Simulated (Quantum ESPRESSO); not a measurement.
# Fe2B: parallel and opposed starts, part 2 of 2

Aim: find out which collinear order of Fe2B costs least.

Quantum ESPRESSO 7.5; PBE; plane waves with GBRV 1.5 PBE potentials, no spin-orbit coupling.

So far, largest spin moment in the atom's sphere (μB): step 2 (start 1: ferro ++++) 1.99; step 3 (run 2, typed as antiferro +−+−) 1.60; step 4 (start 3: antiferro ++−−) 1.14.

The database entry behind the starting cell differs from later determinations by our own check (0.1 to 0.3 % short, probably kX units), so it need not match the best structure at ambient conditions.

### 5. Run 4, typed as antiferro q=(0,1/2,0) +−+−+−−+

The cell is doubled to 12 atoms to hold this order. The wavevector q is in fractions of the reciprocal vectors of the crystal's primitive cell, as the cells of these inputs are built from it; moments change sign between cells as cos(2π q·R).

The input, pw.in:

```
&CONTROL
  calculation = 'scf'
  prefix = 'pwscf'
  outdir = './tmp'
  pseudo_dir = './pseudo'
  disk_io = 'nowf'
/
&SYSTEM
  ibrav = 0
  celldm(1) = 8
  nat = 12
  ntyp = 3
  ecutwfc = 40
  ecutrho = 280
  nbnd = 87
  occupations = 'smearing'
  smearing = 'fd'
  degauss = 0.00734986
  nspin = 2
  starting_magnetization(1) = 0.175
  starting_magnetization(2) = -0.175
  starting_magnetization(3) = 0
/
&ELECTRONS
  conv_thr = 2.4d-08
  electron_maxstep = 150
  mixing_beta = 0.3
/
ATOMIC_SPECIES
Fe1    55.8450 fe_pbe_v1.5.uspp.F.UPF
Fe2    55.8450 fe_pbe_v1.5.uspp.F.UPF
B      10.8100 b_pbe_v1.4.uspp.F.UPF
CELL_PARAMETERS alat
  -0.6022320943417    0.6022320943417    0.5007774230258
   1.2044641886834   -1.2044641886834    1.0015548460517
   0.6022320943417    0.6022320943417   -0.5007774230258
ATOMIC_POSITIONS crystal
Fe1     0.1670000000    0.3335000000    0.8340000000
Fe2     0.1670000000    0.8335000000    0.8340000000
Fe1     0.3330000000    0.0835000000    0.5000000000
Fe2     0.3330000000    0.5835000000    0.5000000000
Fe1     0.8330000000    0.1665000000    0.1660000000
Fe2     0.8330000000    0.6665000000    0.1660000000
Fe2     0.6670000000    0.4165000000    0.5000000000
Fe1     0.6670000000    0.9165000000    0.5000000000
B       0.7500000000    0.3750000000    0.0000000000
B       0.7500000000    0.8750000000    0.0000000000
B       0.2500000000    0.1250000000    0.0000000000
B       0.2500000000    0.6250000000    0.0000000000
K_POINTS automatic
12 6 12 0 0 0
```

Started as:

```console
$ OMP_NUM_THREADS=1 mpirun -n 4 pw.x -nk 4 -in pw.in > pw.out
```

The log of the run:

```text
     [... lines left out ...]
Program PWSCF v.7.5 starts
     [... lines left out ...]
     number of atoms/cell      =           12
     [... lines left out ...]
     number of electrons       =       140.00
     number of Kohn-Sham states=           87
     kinetic-energy cutoff     =      40.0000  Ry
     charge density cutoff     =     280.0000  Ry
     scf convergence threshold =      2.4E-08
     [... lines left out ...]
      2 Sym. Ops. (no inversion) found ( 1 have fractional translation)
     [... lines left out ...]
     number of k points=   242  Fermi-Dirac smearing, width (Ry)=  0.0073
     [... lines left out ...]
     iteration # 24     ecut=    40.00 Ry     beta= 0.30
     [... lines left out ...]
     Magnetic moment per site  (integrated on atomic sphere of radius R)
     atom   1 (R=0.212)  charge= 13.7604  magn=  1.3165
     atom   2 (R=0.212)  charge= 13.7604  magn= -1.3164
     atom   3 (R=0.212)  charge= 13.7456  magn=  1.8596
     atom   4 (R=0.212)  charge= 13.7456  magn= -1.8595
     atom   5 (R=0.212)  charge= 13.7456  magn=  1.8596
     atom   6 (R=0.212)  charge= 13.7456  magn= -1.8595
     atom   7 (R=0.212)  charge= 13.7604  magn= -1.3164
     atom   8 (R=0.212)  charge= 13.7604  magn=  1.3165
     atom   9 (R=0.207)  charge=  2.0548  magn= -0.0000
     atom  10 (R=0.207)  charge=  2.0548  magn=  0.0000
     atom  11 (R=0.207)  charge=  2.0564  magn= -0.0452
     atom  12 (R=0.207)  charge=  2.0564  magn=  0.0452
     [... lines left out ...]
     the Fermi energy is    18.0471 ev
!    total energy              =   -2028.54864132 Ry
     estimated scf accuracy    <       0.00000001 Ry
     smearing contrib. (-TS)   =      -0.03173202 Ry
     [... lines left out ...]
     total magnetization       =     0.00 Bohr mag/cell
     absolute magnetization    =    13.75 Bohr mag/cell
     convergence has been achieved in  24 iterations
```

Run time: 21 min. Hardware: 4 MPI ranks of Arm Neoverse V2, shared host; peak memory 2.5 GiB; 85 min of CPU time.

This step gave:

```yaml
smearing_term_ts: 0.4317 eV
magnetization: 0 μB
absolute_magnetization: 13.75 μB
final_state: antiferromagnetic
largest_moment: 1.860 μB
```

### 6. Start 5: antiferro q=(1/2,1/2,1/2) +−+−+−−+

This order needs a doubled cell of 12 atoms.

The input, pw.in:

```
&CONTROL
  calculation = 'scf'
  prefix = 'pwscf'
  outdir = './tmp'
  pseudo_dir = './pseudo'
  disk_io = 'nowf'
/
&SYSTEM
  ibrav = 0
  celldm(1) = 8
  nat = 12
  ntyp = 3
  ecutwfc = 40
  ecutrho = 280
  nbnd = 87
  occupations = 'smearing'
  smearing = 'fd'
  degauss = 0.00734986
  nspin = 2
  starting_magnetization(1) = 0.175
  starting_magnetization(2) = -0.175
  starting_magnetization(3) = 0
/
&ELECTRONS
  conv_thr = 2.4d-08
  electron_maxstep = 150
  mixing_beta = 0.3
/
ATOMIC_SPECIES
Fe1    55.8450 fe_pbe_v1.5.uspp.F.UPF
Fe2    55.8450 fe_pbe_v1.5.uspp.F.UPF
B      10.8100 b_pbe_v1.4.uspp.F.UPF
CELL_PARAMETERS alat
  -1.2044641886834    1.2044641886834    1.0015548460517
   0.0000000000000    0.0000000000000    1.0015548460517
   0.0000000000000    1.2044641886834    0.0000000000000
ATOMIC_POSITIONS crystal
Fe1     0.3330000000    0.6670000000    0.8340000000
Fe2     0.8330000000    0.6670000000    0.8340000000
Fe1     0.8330000000    0.1670000000    0.5000000000
Fe2     0.3330000000    0.1670000000    0.5000000000
Fe1     0.1670000000    0.3330000000    0.1660000000
Fe2     0.6670000000    0.3330000000    0.1660000000
Fe2     0.6670000000    0.8330000000    0.5000000000
Fe1     0.1670000000    0.8330000000    0.5000000000
B       0.0000000000    0.7500000000    0.0000000000
B       0.5000000000    0.7500000000    0.0000000000
B       0.0000000000    0.2500000000    0.0000000000
B       0.5000000000    0.2500000000    0.0000000000
K_POINTS automatic
6 12 12 0 0 0
```

The log of the run:

```text
     [... lines left out ...]
Program PWSCF v.7.5 starts
     [... lines left out ...]
     number of atoms/cell      =           12
     [... lines left out ...]
     number of electrons       =       140.00
     number of Kohn-Sham states=           87
     kinetic-energy cutoff     =      40.0000  Ry
     charge density cutoff     =     280.0000  Ry
     scf convergence threshold =      2.4E-08
     [... lines left out ...]
      4 Sym. Ops. (no inversion) found ( 2 have fractional translation)
     [... lines left out ...]
     number of k points=   154  Fermi-Dirac smearing, width (Ry)=  0.0073
     [... lines left out ...]
     iteration # 41     ecut=    40.00 Ry     beta= 0.30
     [... lines left out ...]
     Magnetic moment per site  (integrated on atomic sphere of radius R)
     atom   1 (R=0.212)  charge= 13.7480  magn=  1.7468
     atom   2 (R=0.212)  charge= 13.7481  magn= -1.7470
     atom   3 (R=0.212)  charge= 13.7578  magn=  1.2999
     atom   4 (R=0.212)  charge= 13.7578  magn= -1.3004
     atom   5 (R=0.212)  charge= 13.7529  magn=  1.5269
     atom   6 (R=0.212)  charge= 13.7528  magn= -1.5273
     atom   7 (R=0.212)  charge= 13.7578  magn= -1.3004
     atom   8 (R=0.212)  charge= 13.7578  magn=  1.2999
     atom   9 (R=0.207)  charge=  2.0514  magn=  0.0000
     atom  10 (R=0.207)  charge=  2.0514  magn=  0.0000
     atom  11 (R=0.207)  charge=  2.0514  magn=  0.0000
     atom  12 (R=0.207)  charge=  2.0514  magn=  0.0000
     [... lines left out ...]
     the Fermi energy is    18.0578 ev
!    total energy              =   -2028.53599338 Ry
     estimated scf accuracy    <       0.00000002 Ry
     smearing contrib. (-TS)   =      -0.03622941 Ry
     [... lines left out ...]
     total magnetization       =    -0.00 Bohr mag/cell
     absolute magnetization    =    12.74 Bohr mag/cell
     convergence has been achieved in  41 iterations
```

The job ended after 31 min (4 MPI ranks; peak memory 1.9 GiB; 2.1 h of CPU time).

Read from the output:

```yaml
smearing_term_ts: 0.4929 eV
magnetization: 0 μB
absolute_magnetization: 12.74 μB
final_state: antiferromagnetic
largest_moment: 1.747 μB
```

### 7. Run 6, typed as no spin polarisation

The input, pw.in:

```
&CONTROL
  calculation = 'scf'
  prefix = 'pwscf'
  outdir = './tmp'
  pseudo_dir = './pseudo'
  disk_io = 'nowf'
/
&SYSTEM
  ibrav = 0
  celldm(1) = 8
  nat = 6
  ntyp = 2
  ecutwfc = 40
  ecutrho = 280
  nbnd = 46
  occupations = 'smearing'
  smearing = 'fd'
  degauss = 0.00734986
/
&ELECTRONS
  conv_thr = 1.2d-08
  electron_maxstep = 150
  mixing_beta = 0.3
/
ATOMIC_SPECIES
Fe     55.8450 fe_pbe_v1.5.uspp.F.UPF
B      10.8100 b_pbe_v1.4.uspp.F.UPF
CELL_PARAMETERS alat
  -0.6022320943417    0.6022320943417    0.5007774230258
   0.6022320943417   -0.6022320943417    0.5007774230258
   0.6022320943417    0.6022320943417   -0.5007774230258
ATOMIC_POSITIONS crystal
Fe      0.1670000000    0.6670000000    0.8340000000
Fe      0.3330000000    0.1670000000    0.5000000000
Fe      0.8330000000    0.3330000000    0.1660000000
Fe      0.6670000000    0.8330000000    0.5000000000
B       0.7500000000    0.7500000000    0.0000000000
B       0.2500000000    0.2500000000    0.0000000000
K_POINTS automatic
12 12 12 0 0 0
```

The log of the run:

```text
     [... lines left out ...]
Program PWSCF v.7.5 starts
     [... lines left out ...]
     number of atoms/cell      =            6
     [... lines left out ...]
     number of electrons       =        70.00
     number of Kohn-Sham states=           46
     kinetic-energy cutoff     =      40.0000  Ry
     charge density cutoff     =     280.0000  Ry
     scf convergence threshold =      1.2E-08
     [... lines left out ...]
     16 Sym. Ops., with inversion, found ( 8 have fractional translation)
     [... lines left out ...]
     number of k points=   163  Fermi-Dirac smearing, width (Ry)=  0.0073
     [... lines left out ...]
     iteration # 11     ecut=    40.00 Ry     beta= 0.30
     [... lines left out ...]
     the Fermi energy is    17.9493 ev
!    total energy              =   -1014.24718479 Ry
     estimated scf accuracy    <          1.8E-09 Ry
     smearing contrib. (-TS)   =      -0.02842177 Ry
     [... lines left out ...]
     convergence has been achieved in  11 iterations
```

Elapsed: 42 s, on 4 MPI ranks; peak memory 0.5 GiB.

Numbers from this step:

- smearing term TS: 0.3867 eV
- final state: non-magnetic (no spin polarisation)

### 8. Energies of the orders

An order is kept where moments of 0.15 μB or more survive with the typed signs; meshes match where a doubled cell samples the same k points as the first cell.

Orders:

```
                             start        final state  typed order kept  energy over the lowest (meV a seeded atom)  largest site moment (μB)  net moment (μB a cell of the first run)  mesh matched  CPU time (s)
                        ferro ++++      ferromagnetic               yes                                           0                     1.993                                    7.739           yes         427.6
                    antiferro +-+-  antiferromagnetic               yes                                       164.9                     1.599                                        0           yes         725.8
                    antiferro ++--  antiferromagnetic               yes                                       219.1                     1.137                                        0           yes          1109
    antiferro q=(0,1/2,0) +-+-+--+  antiferromagnetic               yes                                       139.4                      1.86                                        0           yes          5113
antiferro q=(1/2,1/2,1/2) +-+-+--+  antiferromagnetic               yes                                       160.9                     1.747                                  7.13e-4           yes          7389
              no spin polarisation       non-magnetic                 -                                       231.7                         0                                        0           yes         166.2
```

### 9. Outcome

* lowest state found: ferromagnetic (from ferro ++++)
* largest site moment: 1.99 μB
* next state with moments: antiferromagnetic, 139 meV a seeded atom higher
* state without moments: 232 meV a seeded atom higher

What this shows: Only these 6 starts were compared; other wavevectors, canted and longer-period orders were not. A computed site moment is spin alone and hangs on the region that is counted: the program's spheres do not touch and miss the tail of the moment. Measured moments hold any orbital part as well, and belong to the order of the sample, which need not be the order of this run. Energies are free energies at an electronic temperature of 1160 K, which lowers moments and differences where the moments are itinerant.

Calculation against experiment:

| quantity | measured | in the sphere |
| --- | --- | --- |
| moment (Fe) (μB) | 1.9 | 1.99 (+4.9 %) |

Measured values from arxiv:2104.13724 (2021).

How well it matches: The moment is off by +4.9 %. No cell relaxation is part of this session.

[Logs and program files are shortened in this print: banners, set-up blocks, solver, clock and traceback lines can be left out without a mark of their own.]

[Logs are printed without paths, hosts, clocks, repeated set-up lines and the standing remarks that a program may print on its own settings, such as how far it seeks lower states.]

[Hosts, paths, dates, database ids (printed as entryN), source tags and the programs' standing remarks are cut or masked in the printed files.]

[Where a cell is said to come from a database of computed structures, the database is the Materials Project.]
